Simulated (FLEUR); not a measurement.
# VO2: parallel and opposed starts, part 2 of 2

Aim: find out whether VO2 carries moments, and which collinear order costs least.

FLEUR MaX-R8.1; PBE with U = 4.1 eV, J = 0.9 eV on V d; all-electron FLAPW, Dirac cores, scalar-relativistic bands.

So far. Step 2 (Order 1, typed as ferro ++): After 77 cycles the largest moment stands at 1.12 μB.

The database entry behind the starting cell differs from later determinations by our own check (a about 0.6 % short), so it need not match the best structure at ambient conditions.

## (3) Start 2: antiferro +-

Reversing part of the moments tests the sign of the couplings between them.

File inp.xml:

```
<?xml version="1.0" encoding="UTF-8" standalone="no"?>
<fleurInput fleurInputVersion="0.39">
   <comment>
      VO2
   </comment>
   <calculationSetup>
      <cutoffs Kmax="4.4" Gmax="13.2" GmaxXC="13.2" numbands="0"/>
      <scfLoop itmax="130" minDistance="0.0001" maxIterBroyd="15" imix="Anderson" alpha="0.05" precondParam="0.0" spinf="2.0" sdNocoIR="T"/>
      <coreElectrons ctail="T" frcor="F" kcrel="0" coretail_lmax="0"/>
      <xcFunctional name="pbe" relativisticCorrections="F"/>
      <magnetism jspins="2"/>
      <soc l_soc="F" theta="0.0" phi="0.0" spav="F"/>
      <expertModes spex="0" secvar="F"/>
      <geometryOptimization l_f="F" forcealpha="1.0" forcemix="BFGS" epsdisp="0.00001" epsforce="0.00001"/>
      <ldaU l_linMix="F" mixParam="0.05" spinf="1.0"/>
   </calculationSetup>
   <cell>
      <bzIntegration valenceElectrons="50.0" mode="hist" fermiSmearingEnergy="0.00183747">
         <kPointListSelection listName="default-1"/>
         <xi:include xmlns:xi="http://www.w3.org/2001/XInclude" href="kpts.xml"> </xi:include>
      </bzIntegration>
      <xi:include xmlns:xi="http://www.w3.org/2001/XInclude" href="sym.xml"> </xi:include>
      <bulkLattice scale="1.0">
         <bravaisMatrix>
            <row-1>    8.5604593444379997     0.0000000000000000     0.0000000000000000</row-1>
            <row-2>    0.0000000000000000     8.5604593444379997     0.0000000000000000</row-2>
            <row-3>    0.0000000000000000     0.0000000000000000     5.4216242514774002</row-3>
         </bravaisMatrix>
      </bulkLattice>
   </cell>
   <atomSpecies>
      <species name="Vanadium (2.001" element="V" atomicNumber="23">
         <mtSphere radius="2.24" gridPoints="741" logIncrement="0.016"/>
         <atomicCutoffs lmax="8" lnonsphr="6"/>
         <electronConfig flipSpins="F">
            <coreConfig>(1s1/2) (2s1/2) (2p1/2) (2p3/2)</coreConfig>
            <valenceConfig>(3s1/2) (3p1/2) (3p3/2) (4s1/2) (3d3/2) (3d5/2)</valenceConfig>
            <stateOccupation state="(3d3/2)" spinUp="0.7005" spinDown="0.4995"/>
            <stateOccupation state="(3d5/2)" spinUp="1.8" spinDown="0.0"/>
         </electronConfig>
         <energyParameters s="4" p="4" d="3" f="4"/>
         <ldaU l="2" U="4.1" J="0.9" l_amf="F"/>
         <lo type="SCLO" l="0" n="3" eDeriv="0"/>
         <lo type="SCLO" l="1" n="3" eDeriv="0"/>
      </species>
      <species name="Vanadium (-2.001" element="V" atomicNumber="23">
         <mtSphere radius="2.24" gridPoints="741" logIncrement="0.016"/>
         <atomicCutoffs lmax="8" lnonsphr="6"/>
         <electronConfig flipSpins="F">
            <coreConfig>(1s1/2) (2s1/2) (2p1/2) (2p3/2)</coreConfig>
            <valenceConfig>(3s1/2) (3p1/2) (3p3/2) (4s1/2) (3d3/2) (3d5/2)</valenceConfig>
            <stateOccupation state="(3d3/2)" spinUp="0.4995" spinDown="0.7005"/>
            <stateOccupation state="(3d5/2)" spinUp="0.0" spinDown="1.8"/>
         </electronConfig>
         <energyParameters s="4" p="4" d="3" f="4"/>
         <ldaU l="2" U="4.1" J="0.9" l_amf="F"/>
         <lo type="SCLO" l="0" n="3" eDeriv="0"/>
         <lo type="SCLO" l="1" n="3" eDeriv="0"/>
      </species>
      <species name="Oxygen (O)" element="O" atomicNumber="8">
         <mtSphere radius="1.27" gridPoints="421" logIncrement="0.025"/>
         <atomicCutoffs lmax="6" lnonsphr="4"/>
         <electronConfig flipSpins="F">
            <coreConfig>(1s1/2)</coreConfig>
            <valenceConfig>(2s1/2) (2p1/2) (2p3/2)</valenceConfig>
            <stateOccupation state="(2p1/2)" spinUp="0.666667" spinDown="0.666667"/>
            <stateOccupation state="(2p3/2)" spinUp="1.333333" spinDown="1.333333"/>
         </electronConfig>
         <energyParameters s="2" p="2" d="3" f="4"/>
      </species>
   </atomSpecies>
   <atomGroups>
      <atomGroup species="Vanadium (2.001">
         <relPos label="                   1">.0000000000 .0000000000 .0000000000</relPos>
         <force calculate="T" relaxXYZ="TTT"/>
      </atomGroup>
      <atomGroup species="Vanadium (-2.001">
         <relPos label="                   2">1.000/2.000 1.000/2.000 1.000/2.000</relPos>
         <force calculate="T" relaxXYZ="TTT"/>
      </atomGroup>
      <atomGroup species="Oxygen (O)">
         <relPos label="                   3">.3050000000 .3050000000 .0000000000</relPos>
         <relPos label="                   5">-.3050000000 -.3050000000 .0000000000</relPos>
         <force calculate="T" relaxXYZ="TTT"/>
      </atomGroup>
      <atomGroup species="Oxygen (O)">
         <relPos label="                   4">.1950000000 -.1950000000 1.000/2.000</relPos>
         <relPos label="                   6">-.1950000000 .1950000000 1.000/2.000</relPos>
         <force calculate="T" relaxXYZ="TTT"/>
      </atomGroup>
   </atomGroups>
   <output dos="F" band="F" slice="F">
      <bandDOS minEnergy="-.5*Htr" maxEnergy="0.5*Htr" sigma="0.015" storeEVData="T"/>
      <plotting iplot="0" polar="F">
         <plot TwoD="T" vec1="  1.0  0.0  0.0" vec2="  0.0  1.0  0.0" vec3="  0.0  0.0  1.0" zero="  0.0  0.0  0.0" file="plot"/>
      </plotting>
      <moessbauerParams electricFieldGradient="F" isomerShift="F" coreHyperfine="F" valenceHyperfine="F"/>
   </output>
</fleurInput>
```

File crystal.txt:

```
VO2
&input film=F cartesian=F /
4.53000000000  0.00000000000  0.00000000000
0.00000000000  4.53000000000  0.00000000000
0.00000000000  0.00000000000  2.86900000000
1.8897261246
1.0 1.0 1.0

6
23 0.00000000000  0.00000000000  0.00000000000 : 2.001
23 0.50000000000  0.50000000000  0.50000000000 : -2.001
8 0.30500000000  0.30500000000  0.00000000000
8 0.19500000000  0.80500000000  0.50000000000
8 0.69500000000  0.69500000000  0.00000000000
8 0.80500000000  0.19500000000  0.50000000000

&kpt div1=8 div2=8 div3=8 gamma=T /
```

Run with:

```bash
OMP_NUM_THREADS=1 inpgen -f crystal.txt > inpgen.log  # inp.xml is then edited as shown
OMP_NUM_THREADS=1 mpirun -n 4 fleur_MPI > fleur.log
```

What it wrote:

```text
[banner, memory and clock lines left out]
Welcome to FLEUR        (www.flapw.de)
      MaX-Release 8.1          (www.max-centre.eu)

 ========== k-point set info ==========
 Selected k-point list: default-1
 k-point list type: mesh
 0 x 0 x 0
 Number of k points: 108

 ------------Calculation Setup---------------------------
 Number of PE/node        :            4
 Number of OMP-threads    :            1
 k-points in parallel     :            4
 pe's per k-point         :            1
 No of k-point loops      :           27
 Eigenvalue solver        :       lapack
 Number of basis functions:          628
 Approximate size of matrices (H+S) per k-point:         0.006 GB
 no density matrix found ... skipping LDA+U
 Reset of history
 Iteration:     1   Distance:      36.09761688 me/bohr^3
 Iteration:     2   Distance:      33.06623021 me/bohr^3
 Iteration:     3   Distance:      27.78936604 me/bohr^3
 Iteration:     4   Distance:      16.30088091 me/bohr^3
 Iteration:     5   Distance:      15.78524957 me/bohr^3
 Iteration:     6   Distance:      14.90795806 me/bohr^3
 Iteration:     7   Distance:      15.10245643 me/bohr^3
 Iteration:     8   Distance:       5.04512807 me/bohr^3
 Iteration:     9   Distance:      11.09273296 me/bohr^3
 Iteration:    10   Distance:      12.72833993 me/bohr^3
[... 67 iterations left out ...]
 Iteration:    78   Distance:       0.00144627 me/bohr^3
 Iteration:    79   Distance:       0.00102791 me/bohr^3
 Iteration:    80   Distance:       0.00035961 me/bohr^3
 Iteration:    81   Distance:       0.00036112 me/bohr^3
 Iteration:    82   Distance:       0.00026408 me/bohr^3
 Iteration:    83   Distance:       0.00031372 me/bohr^3
 Iteration:    84   Distance:       0.00019317 me/bohr^3
 Iteration:    85   Distance:       0.00020433 me/bohr^3
 Iteration:    86   Distance:       0.00010175 me/bohr^3
 Iteration:    87   Distance:       0.00008468 me/bohr^3

 ********************************************************************
 Run finished successfully
 Stop message:
   all done
 ********************************************************************

--- out.xml (last complete iteration) ---
<iteration numberForCurrentRun="   87" overallNumber="   87">
         [... left out ...]
         <bandgap value="0.0108554450" units="eV"/>
         <sumValenceSingleParticleEnergies value="-21.8204081685" units="Htr"/>
         <FermiEnergy value="0.2930419365" units="Htr"/>
         <valenceDensity>
            <mtCharges spin="1">
               <mtCharge atomType="1" total="6.1917464" s="1.1181805" p="3.1628679" d="1.8243672" f="0.0635062"/>
               <mtCharge atomType="2" total="5.1572486" s="1.1131010" p="3.1570122" d="0.8001530" f="0.0631024"/>
               <mtCharge atomType="3" total="2.0370036" s="0.6276529" p="1.4071434" d="0.0019048" f="0.0002550"/>
               <mtCharge atomType="4" total="1.9745067" s="0.6262410" p="1.3460013" d="0.0019195" f="0.0002929"/>
            </mtCharges>
            <mtCharges spin="2">
               <mtCharge atomType="1" total="5.1572442" s="1.1131010" p="3.1570120" d="0.8001490" f="0.0631022"/>
               <mtCharge atomType="2" total="6.1917321" s="1.1181801" p="3.1628676" d="1.8243533" f="0.0635065"/>
               <mtCharge atomType="3" total="1.9745096" s="0.6262408" p="1.3460043" d="0.0019195" f="0.0002929"/>
               <mtCharge atomType="4" total="2.0370046" s="0.6276532" p="1.4071443" d="0.0019048" f="0.0002550"/>
            </mtCharges>
            <spinDependentCharge spin="1" total="25.0000050" interstitial="5.6279893" mtSpheres="19.3720157"/>
            <spinDependentCharge spin="2" total="24.9999950" interstitial="5.6279903" mtSpheres="19.3720047"/>
            <totalCharge value="50.0000000000"/>
         </valenceDensity>
         [... left out ...]
         <magneticMomentsInMTSpheres units="muBohr">
            <globalMagMoment atomType="1" vec="0.00000   0.00000   1.03450"/>
            <localMagMoment atomType="1" vec="0.00000   0.00000   1.03450"/>
            <globalMagMoment atomType="2" vec="0.00000   0.00000  -1.03448"/>
            <localMagMoment atomType="2" vec="0.00000   0.00000  -1.03448"/>
            <globalMagMoment atomType="3" vec="0.00000   0.00000   0.06249"/>
            <localMagMoment atomType="3" vec="0.00000   0.00000   0.06249"/>
            <globalMagMoment atomType="4" vec="0.00000   0.00000  -0.06250"/>
            <localMagMoment atomType="4" vec="0.00000   0.00000  -0.06250"/>
         </magneticMomentsInMTSpheres>
         [... left out ...]
         <totalEnergy value="    -2199.5723176616" units="Htr">
            <sumOfEigenvalues value="    -1258.5662730602">
               <coreElectrons value="-1236.7458648917"/>
               <valenceElectrons value="-21.8204081685"/>
            </sumOfEigenvalues>
            <densityCoulombPotentialIntegral value="-3315.8232653624"/>
            <densityEffectivePotentialIntegral value="-3477.4634804974"/>
            <chargeDenXCDenIntegral value="-124.9525841086"/>
            <FockExchangeEnergyValence value="0.0000000000"/>
            <FockExchangeEnergyCore value="0.0000000000"/>
         [... left out ...]
            <dftUCorrection value="-0.1262721775"/>
            <tkbTimesEntropy value="0.0006163160"/>
            <freeEnergy value="-2199.5729339776"/>
            <extrapolationTo0K value="-2199.5726258196"/>
         </totalEnergy>
         [... left out ...]
         <ldaUDensityMatrixConvergence>
            <distance spin="1" distance="0.000010"/>
            <distance spin="2" distance="0.000007"/>
         </ldaUDensityMatrixConvergence>
         <densityConvergence units="me/bohr^3">
            <chargeDensity spin="1" distance="0.0000553020"/>
            <chargeDensity spin="2" distance="0.0000496343"/>
            <overallChargeDensity distance="0.0000622335"/>
            <spinDensity distance="0.0000846803"/>
         </densityConvergence>
      </iteration>
```

It took 11 min on 4 MPI ranks of Arm Neoverse V1, shared host; peak memory 0.34 GiB; 45 min of CPU time.

Spin moment in the muffin-tin sphere by atom:

| atom | spin moment in the muffin-tin sphere (μB) |
| --- | --- |
| V1 | 1.03 |
| V2 | -1.03 |
| O3 | 0.06 |
| O4 | -0.06 |
| O5 | 0.06 |
| O6 | -0.06 |

This step gave:

```
free energy                                                       : -59853.4287 eV
program's band gap on this mesh (in a metal only a level spacing) : 0.01086 eV
magnetization                                                     : 0 μB
final state                                                       : antiferromagnetic
```

It lies 56.2 meV a seeded atom over the first start, and its largest moment is 1.03 μB against 1.12 μB.

## (4) Start 3: no spin polarisation

A spinless run shows what the cell costs with no moments; under a U that can hold a penalty on part-filled orbitals beside the lost exchange.

inp.xml: that of step 3 with these lines changed.

```diff
@@ -10,3 +10,3 @@
       <xcFunctional name="pbe" relativisticCorrections="F"/>
-      <magnetism jspins="2"/>
+      <magnetism jspins="1"/>
       <soc l_soc="F" theta="0.0" phi="0.0" spav="F"/>
@@ -31,3 +31,3 @@
    <atomSpecies>
-      <species name="Vanadium (2.001" element="V" atomicNumber="23">
+      <species name="Vanadium (V)" element="V" atomicNumber="23">
          <mtSphere radius="2.24" gridPoints="741" logIncrement="0.016"/>
@@ -37,18 +37,4 @@
             <valenceConfig>(3s1/2) (3p1/2) (3p3/2) (4s1/2) (3d3/2) (3d5/2)</valenceConfig>
-            <stateOccupation state="(3d3/2)" spinUp="0.7005" spinDown="0.4995"/>
-            <stateOccupation state="(3d5/2)" spinUp="1.8" spinDown="0.0"/>
-         </electronConfig>
-         <energyParameters s="4" p="4" d="3" f="4"/>
-         <ldaU l="2" U="4.1" J="0.9" l_amf="F"/>
-         <lo type="SCLO" l="0" n="3" eDeriv="0"/>
-         <lo type="SCLO" l="1" n="3" eDeriv="0"/>
-      </species>
-      <species name="Vanadium (-2.001" element="V" atomicNumber="23">
-         <mtSphere radius="2.24" gridPoints="741" logIncrement="0.016"/>
-         <atomicCutoffs lmax="8" lnonsphr="6"/>
-         <electronConfig flipSpins="F">
-            <coreConfig>(1s1/2) (2s1/2) (2p1/2) (2p3/2)</coreConfig>
-            <valenceConfig>(3s1/2) (3p1/2) (3p3/2) (4s1/2) (3d3/2) (3d5/2)</valenceConfig>
-            <stateOccupation state="(3d3/2)" spinUp="0.4995" spinDown="0.7005"/>
-            <stateOccupation state="(3d5/2)" spinUp="0.0" spinDown="1.8"/>
+            <stateOccupation state="(3d3/2)" spinUp="0.600000" spinDown="0.600000"/>
+            <stateOccupation state="(3d5/2)" spinUp="0.900000" spinDown="0.900000"/>
          </electronConfig>
@@ -72,7 +58,4 @@
    <atomGroups>
-      <atomGroup species="Vanadium (2.001">
+      <atomGroup species="Vanadium (V)">
          <relPos label="                   1">.0000000000 .0000000000 .0000000000</relPos>
-         <force calculate="T" relaxXYZ="TTT"/>
-      </atomGroup>
-      <atomGroup species="Vanadium (-2.001">
          <relPos label="                   2">1.000/2.000 1.000/2.000 1.000/2.000</relPos>
@@ -82,7 +65,4 @@
          <relPos label="                   3">.3050000000 .3050000000 .0000000000</relPos>
+         <relPos label="                   4">.1950000000 -.1950000000 1.000/2.000</relPos>
          <relPos label="                   5">-.3050000000 -.3050000000 .0000000000</relPos>
-         <force calculate="T" relaxXYZ="TTT"/>
-      </atomGroup>
-      <atomGroup species="Oxygen (O)">
-         <relPos label="                   4">.1950000000 -.1950000000 1.000/2.000</relPos>
          <relPos label="                   6">-.1950000000 .1950000000 1.000/2.000</relPos>
```

crystal.txt: that of step 3 with these lines changed.

```diff
@@ -9,4 +9,4 @@
 6
-23 0.00000000000  0.00000000000  0.00000000000 : 2.001
-23 0.50000000000  0.50000000000  0.50000000000 : -2.001
+23 0.00000000000  0.00000000000  0.00000000000
+23 0.50000000000  0.50000000000  0.50000000000
 8 0.30500000000  0.30500000000  0.00000000000
```

What it wrote:

```text
[banner, memory and clock lines left out]
Welcome to FLEUR        (www.flapw.de)
      MaX-Release 8.1          (www.max-centre.eu)

 ========== k-point set info ==========
 Selected k-point list: default-1
 k-point list type: mesh
 0 x 0 x 0
 Number of k points: 76

 [... set-up left out ...]
 no density matrix found ... skipping LDA+U
 Reset of history
 Iteration:     1   Distance:      35.64114834 me/bohr^3
 Iteration:     2   Distance:      32.62844659 me/bohr^3
 Iteration:     3   Distance:      27.14373672 me/bohr^3
 Iteration:     4   Distance:      11.49876741 me/bohr^3
[...]
<sumOfEigenvalues value="    -1258.9437423659">
               <coreElectrons value="-1237.0202862158"/>
               <valenceElectrons value="-21.9234561502"/>
            </sumOfEigenvalues>
         [... left out ...]
            <freeEnergy value="-2199.5496315818"/>
            <extrapolationTo0K value="-2199.5487298277"/>
         </totalEnergy>
         [... left out ...]
         <ldaUDensityMatrixConvergence>
            <distance spin="1" distance="0.000003"/>
         </ldaUDensityMatrixConvergence>
         <densityConvergence units="me/bohr^3">
            <chargeDensity spin="1" distance="0.0000501882"/>
         </densityConvergence>
      </iteration>
```

The job ended after 76 s (4 MPI ranks; peak memory 0.24 GiB; 5 min of CPU time).

Read from the output:

| Property | Result |
| --- | --- |
| free energy | -59852.7946 eV |
| program's band gap on this mesh (in a metal only a level spacing) | 0.01008 eV |
| final state | non-magnetic (no spin polarisation) |

It lies 373 meV a seeded atom over the first start.

## (5) Energies of the orders

Free energies are divided by the number of seeded atoms.

Orders:

| start | final state | typed order kept | energy over the lowest (meV a seeded atom) | largest sphere moment (μB) | net moment (μB a primitive cell) | mesh matched | CPU time (s) |
| --- | --- | --- | --- | --- | --- | --- | --- |
| ferro ++ | ferromagnetic, with opposed induced moments | yes | 0 | 1.121 | 2 | yes | 1587 |
| antiferro +- | antiferromagnetic | yes | 56.16 | 1.034 | 0 | yes | 2681 |
| no spin polarisation | non-magnetic | - | 373.2 | 0 | 0 | yes | 302.3 |

## (6) Summary of results

| Property | Result |
| --- | --- |
| lowest state found | ferromagnetic (typed ferro ++) |
| largest site spin moment | 1.12 μB |
| next finished state | antiferromagnetic, 56.2 meV a seeded atom higher |
| spinless run over the lowest (under a U no clean measure of the moments) | 373 meV a seeded atom |

In words: The lowest state found is ferromagnetic, reached from the start ferro ++, with moments up to 1.12 μB. The next finished state costs 56 meV a seeded atom. Under a U a spinless run can be left with part-filled orbitals, which the U penalises, or fall into a low-spin state, so its energy is no clean measure of what the moments gain. Only 3 starts were tried; other patterns of signs, canted and longer-period orders were not.

[Logs and program files are shortened in this print: banners, set-up blocks, solver, clock and traceback lines can be left out without a mark of their own.]

[Logs are printed without paths, hosts, clocks, repeated set-up lines and the standing remarks that a program may print on its own settings, such as how far it seeks lower states.]

[Hosts, paths, dates, database ids (printed as entryN), source tags and the programs' standing remarks are cut or masked in the printed files.]

[Where a cell is said to come from a database of computed structures, the database is the Materials Project.]
